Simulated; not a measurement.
# V_F in LiF (Fm-3m), charge +1

Wanted: the geometry of V_F at charge +1 in LiF (Fm-3m), and the states that it brings. We take a cell of 96 host atoms with 1 F taken out.

Program: an electronic-structure code. Level of theory: plane-wave PAW DFT, PBEsol; relaxation and single points of a defect supercell at fixed charge in a uniform background. Results are calculated unless marked as measured.

## (1) Set-up

The cell holds 95 atoms: 48 Li and 47 F. Its edges and angles: a = 8.499 Å, b = 11.332 Å, c = 11.332 Å, α = 60.0°, β = 60.0°, γ = 60.0°. It derives from LiF (space group Fm-3m). Nearest the centre at fractional (0.500, 0.625, 0.375): Li90 at 2.00 Å, Li60 at 2.00 Å, Li58 at 2.00 Å, Li52 at 2.00 Å, Li82 at 2.00 Å, Li84 at 2.00 Å, F59 at 2.83 Å, F28 at 2.83 Å. The cell carries charge +1.

Known beforehand: the electronic dielectric constant, 2.09, and the static one, 9.46, from a response run on this crystal (DFPT, PBEsol) at that run's own cell.

The cell's shortest repeat is 8.5 Å.

## (2) Relaxing the atoms, PBEsol

Each atom starts 0.05 Å or so off its site in a random direction: a symmetric start keeps its symmetry, and would miss off-centre moves and Jahn–Teller distortions. Forces are taken at one point at (¼, ¼, ¼). The cell holds 1 electron fewer than the neutral one, with a uniform background that keeps it neutral on the whole.

Contents of qp1.relax/input.yaml:

```yaml
crystal:
  lattice:
    - [0.0, 6.00988155, 6.00988155]
    - [8.0131754, 0.0, 8.0131754]
    - [8.0131754, 8.0131754, 0.0]
  atoms:
    - { symbol: Li, position: [0.0, 0.0, 0.0] }
    - { symbol: F, position: [0.16666667, 0.125, 0.125] }
    - { symbol: Li, position: [0.0, 0.0, 0.25] }
[... 1 atom line left out ...]
    - { symbol: Li, position: [0.0, 0.0, 0.5] }
[... 5 atom lines left out ...]
    - { symbol: Li, position: [0.0, 0.25, 0.25] }
[... 1 atom line left out ...]
    - { symbol: Li, position: [0.0, 0.25, 0.5] }
    - { symbol: F, position: [0.16666667, 0.375, 0.625] }
[... 2 atom lines left out ...]
    - { symbol: Li, position: [0.0, 0.5, 0.0] }
[... 1 atom line left out ...]
    - { symbol: Li, position: [0.0, 0.5, 0.25] }
    - { symbol: F, position: [0.16666667, 0.625, 0.375] }
[... 1 atom line left out ...]
    - { symbol: F, position: [0.16666667, 0.625, 0.625] }
    - { symbol: Li, position: [0.0, 0.5, 0.75] }
[... 2 atom lines left out ...]
    - { symbol: F, position: [0.16666667, 0.875, 0.125] }
[... 1 atom line left out ...]
    - { symbol: F, position: [0.16666667, 0.875, 0.375] }
    - { symbol: Li, position: [0.0, 0.75, 0.5] }
    - { symbol: F, position: [0.16666667, 0.875, 0.625] }
[... 4 atom lines left out ...]
    - { symbol: Li, position: [0.33333333, 0.0, 0.25] }
[... 1 atom line left out ...]
    - { symbol: Li, position: [0.33333333, 0.0, 0.5] }
[... 6 atom lines left out ...]
    - { symbol: F, position: [0.5, 0.375, 0.375] }
    - { symbol: Li, position: [0.33333333, 0.25, 0.5] }
    - { symbol: F, position: [0.5, 0.375, 0.625] }
    - { symbol: Li, position: [0.33333333, 0.25, 0.75] }
[... 2 atom lines left out ...]
    - { symbol: F, position: [0.5, 0.625, 0.125] }
    - { symbol: Li, position: [0.33333333, 0.5, 0.25] }
    - { symbol: Li, position: [0.33333333, 0.5, 0.5] }
    - { symbol: F, position: [0.5, 0.625, 0.625] }
    - { symbol: Li, position: [0.33333333, 0.5, 0.75] }
[... 1 atom line left out ...]
    - { symbol: Li, position: [0.33333333, 0.75, 0.0] }
    - { symbol: F, position: [0.5, 0.875, 0.125] }
    - { symbol: Li, position: [0.33333333, 0.75, 0.25] }
    - { symbol: F, position: [0.5, 0.875, 0.375] }
    - { symbol: Li, position: [0.33333333, 0.75, 0.5] }
[... 1 atom line left out ...]
    - { symbol: Li, position: [0.33333333, 0.75, 0.75] }
[... 1 atom line left out ...]
    - { symbol: Li, position: [0.66666667, 0.0, 0.0] }
[... 8 atom lines left out ...]
    - { symbol: F, position: [0.83333333, 0.375, 0.125] }
[... 1 atom line left out ...]
    - { symbol: F, position: [0.83333333, 0.375, 0.375] }
    - { symbol: Li, position: [0.66666667, 0.25, 0.5] }
    - { symbol: F, position: [0.83333333, 0.375, 0.625] }
[... 3 atom lines left out ...]
    - { symbol: F, position: [0.83333333, 0.625, 0.125] }
    - { symbol: Li, position: [0.66666667, 0.5, 0.25] }
    - { symbol: F, position: [0.83333333, 0.625, 0.375] }
    - { symbol: Li, position: [0.66666667, 0.5, 0.5] }
[... 1 atom line left out ...]
    - { symbol: Li, position: [0.66666667, 0.5, 0.75] }
[... 1 atom line left out ...]
    - { symbol: Li, position: [0.66666667, 0.75, 0.0] }
    - { symbol: F, position: [0.83333333, 0.875, 0.125] }
    - { symbol: Li, position: [0.66666667, 0.75, 0.25] }
[... 1 atom line left out ...]
    - { symbol: Li, position: [0.66666667, 0.75, 0.5] }
[... 2 atom lines left out ...]
    - { symbol: F, position: [0.83333333, 0.875, 0.875] }
  host:
    repeats: [3, 4, 4]
    atoms:
      - { symbol: Li, position: [0.0, 0.0, 0.0] }
      - { symbol: F, position: [0.5, 0.5, 0.5] }
total_charge: 1
basis:
  ecutwfc: 420
  xc_grid: 2
hamiltonian:
  xc: pbesol
  pseudopotentials: { kind: paw, paw: { folder: soft_1 }, xc_functional: pbe }
kpoints:
  mp_grid: { grid: [1, 1, 1], shift: [0.25, 0.25, 0.25] }
scf:
  occupations: { method: fixed }
  max_iter: 60
output:
  forces: true
  charged_corrections:
    epsilon: 2.09
    static_epsilon: 9.46
    defect_position: [0.5, 0.625, 0.375]
relax:
  f_tol: 0.02
  max_steps: 80
  random_displacement: { amplitude: 0.05, seed: 1967 }
checkpoint:
  write: "../qp1.relax.run"
  compress: false
  write_wavefunctions: true
  write_every: 100000
```

Started as:

```sh
dft run input.yaml --threads 4 --pin off --max-ram 7536MiB --backend cpu --events-out ev --progress --plain --runs-dir out
```

Numbers of over 12 decimals in the logs are rounded to 6 here.

Log:

```text
[... repeated set-up lines and file paths are left out, and long positions are rounded to six places ...]
Engine: dft, aarch64-unknown-linux-gnu
Pseudopotentials: kind: paw
Pseudopotential: Li, paw, valence charge 3, recommended cutoff 420 eV (normal), soft_1/Li.paw
Pseudopotential: F, paw, valence charge 7, recommended cutoff 420 eV (normal), soft_1/F.paw
Functional definition: PBEsol
  exchange = pbesol_x
  correlation = pbesol_c
Crystal: 95 atoms, lattice volume = 771.801 Å³
Basis set: ecut = 420 eV, 15053 PW (Γ), exchange–correlation on 120×160×160 points (8 copies of the dense FFT grid, shifted against one another)
Bands: 331, of which v1, the nominal top of the filled ones, is band 236 counted from 1 (235 counted from 0)
Symmetry: 1 space group operations
k-points: 1
Non-local potential: Li, projectors of the file, l = 0: 3, l = 1: 2, l = 2: 1
Non-local potential: F, projectors of the file, l = 0: 2, l = 1: 2, l = 2: 1
PAW form: soft (Blöchl's): semilocal exchange-correlation on the pseudo side does not see the compensation charge
PAW frozen core: F, regenerated for the run's functional, and the local potential with it (the file was generated under x = pbe(κ = 0.804, μ = 0.219515), c = pbe(β = 0.066725))
PAW one-centre angular grid: Li, 110 points (default); XC on 64 Gauss nodes
PAW one-centre angular grid: F, 110 points (default); XC on 64 Gauss nodes
Initial density: superposition of atomic densities (chi_scale 0.1, normalization cell, long waves kept (reshape's long-wave potential 0.34 eV rms))
Initial wavefunctions: pseudopotential atomic-orbital guess
Functional: x = pbesol(κ = 0.804, μ = 0.123457), c = pbesol(β = 0.046)
SCF iter   1: F=—  HF=-47511.326646 eV  |F-HF|=—  |Δ(HF+E_count)|=         —  Δρ=6.23e-2  dr2=1.66e1  ethr=3.10e-3  ⟨swp⟩=4.0  Hψ=977  notcnv=0  defer=92
preconditioner: auto → Resta (q_TF=auto, 2.514 Å⁻¹)  ε∞=2.7  [insulator: Δε(μ)=4.462 eV  Ē_g=19.905 eV  n_scr=206 (ndim 8)  ℏωp=25.9 eV  f_vac=0.000  ε∞_Penn≈2.7]
SCF iter   2: F=—  HF=-47514.196428 eV  |F-HF|=—  |Δ(HF+E_count)|=    2.87e0  Δρ=3.41e-2  dr2=5.06e0  ethr=3.10e-3  ⟨swp⟩=2.0  Hψ=441  notcnv=0  defer=90
SCF iter   3: F=—  HF=-47515.788216 eV  |F-HF|=—  |Δ(HF+E_count)|=    1.59e0  Δρ=1.50e-2  dr2=9.75e-1  ethr=1.07e-3  ⟨swp⟩=3.0  Hψ=482  notcnv=0  defer=93
SCF iter   4: F=—  HF=-47515.663427 eV  |F-HF|=—  |Δ(HF+E_count)|=   1.25e-1  Δρ=2.04e-3  dr2=2.07e-2  ethr=2.07e-4  ⟨swp⟩=2.0  Hψ=420  notcnv=0  defer=93
SCF iter   5: F=—  HF=-47515.690908 eV  |F-HF|=—  |Δ(HF+E_count)|=   2.75e-2  Δρ=7.58e-4  dr2=2.81e-3  ethr=4.39e-6  ⟨swp⟩=3.0  Hψ=480  notcnv=0  defer=93
SCF iter   6: F=—  HF=-47515.691873 eV  |F-HF|=—  |Δ(HF+E_count)|=   9.65e-4  Δρ=2.50e-4  dr2=4.38e-4  ethr=5.94e-7  ⟨swp⟩=2.0  Hψ=517  notcnv=0  defer=93
SCF iter   7: F=—  HF=-47515.692158 eV  |F-HF|=—  |Δ(HF+E_count)|=   2.85e-4  Δρ=5.89e-5  dr2=5.45e-5  ethr=9.29e-8  ⟨swp⟩=2.0  Hψ=422  notcnv=0  defer=93
SCF iter   8: F=-47515.692243 eV  HF=-47515.692243 eV  |F-HF|=5.97e-7  |Δ(HF+E_count)|=   8.45e-5  Δρ=3.07e-5  dr2=5.73e-6  ethr=2.12e-9  ⟨swp⟩=4.0  Hψ=810  notcnv=0
SCF 1 converged in 8 iterations: F = -47515.692243 eV  dr2 = 5.73e-6
  greatest PAW one-centre occupation: 1.000 electrons in one spin orbital (limit 2), on the Li atom at site 4 (counted from 0), in its partial waves of l = 0
relax step   1: F+E_penalty+E_count = -47515.69224340 eV  Δ(F+E_penalty+E_count) = +0.000e0 eV  max|allowed force component| = 1.631e0 eV/Å  Δτ_max = 0.0000 Å  (8 SCF iters, dr2 threshold 1.00e-5 eV, accepted)
[... the SCF cycles and remarks between the steps are left out from here to the last step ...]
relax step   2: F+E_penalty+E_count = -47517.03343543 eV  Δ(F+E_penalty+E_count) = -1.341e0 eV  max|allowed force component| = 5.290e-1 eV/Å  Δτ_max = 0.1690 Å  (6 SCF iters, dr2 threshold 1.00e-4 eV, accepted)
relax step   3: F+E_penalty+E_count = -47517.48270045 eV  Δ(F+E_penalty+E_count) = -4.493e-1 eV  max|allowed force component| = 2.307e-2 eV/Å  Δτ_max = 0.0798 Å  (6 SCF iters, dr2 threshold 1.75e-5 eV, accepted)
relax step   4: F+E_penalty+E_count = -47517.48270338 eV  Δ(F+E_penalty+E_count) = -2.927e-6 eV  max|allowed force component| = 2.312e-2 eV/Å  Δτ_max = 0.0000 Å  (4 SCF iters, accepted)
SCF iter   1: F=—  HF=-47517.482692 eV  |F-HF|=—  |Δ(HF+E_count)|=         —  Δρ=5.33e-4  dr2=8.36e-4  ethr=1.98e-6  ⟨swp⟩=4.0  Hψ=583  notcnv=0  defer=93
SCF iter   2: F=—  HF=-47517.482967 eV  |F-HF|=—  |Δ(HF+E_count)|=   2.75e-4  Δρ=2.82e-4  dr2=2.66e-4  ethr=1.77e-7  ⟨swp⟩=1.0  Hψ=339  notcnv=0  defer=88
SCF iter   3: F=—  HF=-47517.483088 eV  |F-HF|=—  |Δ(HF+E_count)|=   1.22e-4  Δρ=4.00e-5  dr2=7.38e-6  ethr=5.64e-8  ⟨swp⟩=3.0  Hψ=480  notcnv=0  defer=88
SCF iter   4: F=—  HF=-47517.483790 eV  |F-HF|=—  |Δ(HF+E_count)|=   7.02e-4  Δρ=1.55e-5  dr2=9.32e-7  ethr=1.56e-9  ⟨swp⟩=2.0  Hψ=473  notcnv=0  defer=88
SCF iter   5: F=-47517.483791 eV  HF=-47517.483791 eV  |F-HF|=6.47e-8  |Δ(HF+E_count)|=   4.93e-7  Δρ=4.09e-6  dr2=8.05e-8  ethr=2.12e-11  ⟨swp⟩=2.0  Hψ=955  notcnv=0
SCF 5 converged in 5 iterations: F = -47517.483791 eV  dr2 = 8.05e-8
relax step   5: F+E_penalty+E_count = -47517.48379062 eV  Δ(F+E_penalty+E_count) = -1.087e-3 eV  max|allowed force component| = 6.589e-4 eV/Å  Δτ_max = 0.0063 Å  (5 SCF iters, accepted)
NSCF: frozen V_eff on 1 k-points
the band table was solved once a step of the walk had ended and its energy, with any forces and stress, was formed, with the checks that follow a solve (1486 applications of the Hamiltonian). They found nothing against the state; [...]
SCF converged after 5 iterations
Free energy (F): -47517.483791 eV
Harris-Foulkes:  -47517.483791 eV  (|F-HF|=6.47e-8)
Internal energy: -47517.483791 eV  (E = F + TS)
E sigma→0 (E₀):  -47517.483791 eV
Fermi energy:    0.912351 eV
--- Per-component energies (eV) ---
  E_band       = -5582.630517
  E_kinetic    = 10144.075964
  E_local      = -31204.512107  (includes V_loc(G=0)·N_el)
  E_nonlocal   = 3181.550743
  E_hartree    = 10863.421655
  E_xc         = -4036.754349
  E_vxc        = -5214.833831  (∫ρ·V_xc dr)
  E_paw        = -10404.011643  (= ΣΔE_a)
  E_vpaw       = -4215.790944  (= ΣTr[D̂ρ^β])
  E_aug_tail   = 0.046392  (compensation charges beyond the density's cutoff)
  E_ewald      = -26063.295250
  E_core_change = 1.994805  (= ΣΔE_core)
  E_smearing   = -0.000000  (= −TS)
  E_closure    = 0.000000  (closes the sum)
  E_deformation_potential = 15.665606  (in the stress; not in F)
  Σ components = -47517.483791   (vs F -47517.483791, Δ=0.00e0)
--- Forces (eV/Å), atoms counted from 1 ---
  atom   1  Li     0.00008373     0.00003678    -0.00012490
  atom   2  F      0.00021808    -0.00006064     0.00008042
  [... 25 atoms left out ...]
  atom  28  F      0.00025883    -0.00048190     0.00002896
  [... 17 atoms left out ...]
  atom  46  F      0.00006481     0.00006927     0.00001478
  [... 5 atoms left out ...]
  atom  52  Li    -0.00005024     0.00003223    -0.00027560
  [... 4 atoms left out ...]
  atom  57  F      0.00010772    -0.00020996     0.00006041
  atom  58  Li     0.00005393    -0.00006944    -0.00017987
  atom  59  F      0.00030199     0.00018297     0.00009576
  atom  60  Li    -0.00007416    -0.00005621     0.00021564
  [... 21 atoms left out ...]
  atom  82  Li     0.00004158     0.00008766    -0.00000730
  [... 1 atom left out ...]
  atom  84  Li    -0.00019841    -0.00002740     0.00034871
  [... 5 atoms left out ...]
  atom  90  Li     0.00001668     0.00019968    -0.00015639
  [... 5 atoms left out ...]
  max |Σ_I F_I| component: 5.04e-5 eV/Å
--- Charged-cell corrections in eV (Makov–Payne, q = +1.000 e, ε = 9.460) ---
  F (periodic)     = -47517.483791  (uncorrected; the corrections below are reported, never added to it)
  E_corr1          = +0.236387  (monopole, q²α_M/2εL)
  F Makov-Payne    = -47517.247404  (F + E_corr1; no measured alignment; for a localised charge, not one spread in a band: unchecked)
  no potential alignment in this run, which stands beside a crystal: run the host's input off dft write-host-input, and read the two finished runs by dft place-levels (neither reads a slab, a wire or a sheet, whose cell leaves a vacuum)
--- Band table (eV) ---
  k-point 0: bands = ["-39.4174", "-39.4113", "-39.4109", "-39.4065", [... 323 left out ...] "18.6685", "18.7056", "18.7652", "18.7784"]
--- Relaxed structure (5 steps of the walk, 5 accepted, 0 SCFs on fresh bases) ---
  F+E_penalty+E_count = -47517.48379062 eV   max|allowed force component| = 6.589e-4 eV/Å
  atoms:
    - { symbol: Li, position: [-1.5216688580765728e-5, 0.002092, -0.002063] }
    - { symbol: F, position: [0.168366, 0.123343, 0.125001] }
    [... 25 atoms left out ...]
    - { symbol: F, position: [0.174657, 0.869032, 0.374804] }
    [... 17 atoms left out ...]
    - { symbol: F, position: [0.499946, 0.381886, 0.618153] }
    [... 5 atoms left out ...]
    - { symbol: Li, position: [0.316411, 0.487244, 0.512863] }
    [... 4 atoms left out ...]
    - { symbol: F, position: [0.499983, 0.868804, 0.131225] }
    - { symbol: Li, position: [0.316432, 0.763533, 0.236569] }
    - { symbol: F, position: [0.499986, 0.869156, 0.374860] }
    - { symbol: Li, position: [0.315083, 0.763679, 0.513032] }
    [... 21 atoms left out ...]
    - { symbol: Li, position: [0.684820, 0.487021, 0.236349] }
    [... 1 atom left out ...]
    - { symbol: Li, position: [0.683478, 0.487169, 0.512819] }
    [... 5 atoms left out ...]
    - { symbol: Li, position: [0.683520, 0.763473, 0.236494] }
    [... 5 atoms left out ...]
```

The job ended after 57 s (4 threads of Arm Neoverse V1, shared host; peak memory 1.8 GiB).

Relaxation path:

| step | energy less that of the first step (eV) | largest force component (eV/Å) |
| --- | --- | --- |
| 1 | 0.0000 | 1.6307 |
| 2 | -1.3412 | 0.5290 |
| 3 | -1.7905 | 0.0231 |
| 4 | -1.7905 | 0.0231 |
| 5 | -1.7915 | 0.0007 |

The atoms that moved most (Å, from the sites as typed, ahead of the random displacement, the mean shift of all atoms taken out):

| atom | dx | dy | dz | length |
| --- | --- | --- | --- | --- |
| Li60 | 0.214 | -0.003 | -0.003 | 0.214 |
| Li82 | -0.214 | 0.002 | 0.003 | 0.214 |
| Li90 | -0.001 | -0.004 | 0.207 | 0.207 |
| Li52 | 0.001 | 0.004 | -0.207 | 0.207 |
| Li84 | 0.000 | 0.206 | -0.004 | 0.207 |
| Li58 | 0.001 | -0.206 | 0.004 | 0.207 |
| F57 | 0.000 | 0.053 | -0.052 | 0.074 |
| F46 | 0.000 | -0.052 | 0.052 | 0.074 |

The largest force component ends at 0.0007 eV/Å, within the tolerance of 0.02 eV/Å. The energy fell by 1.79 eV, counted from the randomly displaced start.

The atoms nearest to the centre after the run:

| atom | distance (Å) |
| --- | --- |
| Li84 | 2.207 |
| Li52 | 2.207 |
| Li58 | 2.213 |
| Li90 | 2.213 |
| Li82 | 2.217 |
| Li60 | 2.217 |
| F46 | 2.755 |
| F75 | 2.761 |
| F22 | 2.762 |
| F44 | 2.762 |
| F53 | 2.762 |
| F57 | 2.763 |
| F81 | 2.765 |
| F28 | 2.765 |
| F50 | 2.766 |
| F59 | 2.766 |

[end of part 1 of 2]

[Logs are printed without paths, hosts, clocks, repeated set-up lines and the standing remarks that a program may print on its own settings, such as how far it seeks lower states.]

[Hosts, paths, dates, database ids (printed as entryN), source tags and the programs' standing remarks are cut or masked in the printed files.]

[A defect's name tells the site on which it was built; relaxed atoms can leave that site.]

[For some hosts the program warned that the k-mesh of the response run may be too coarse for force constants and the static dielectric constant; such warnings are not shown here.]
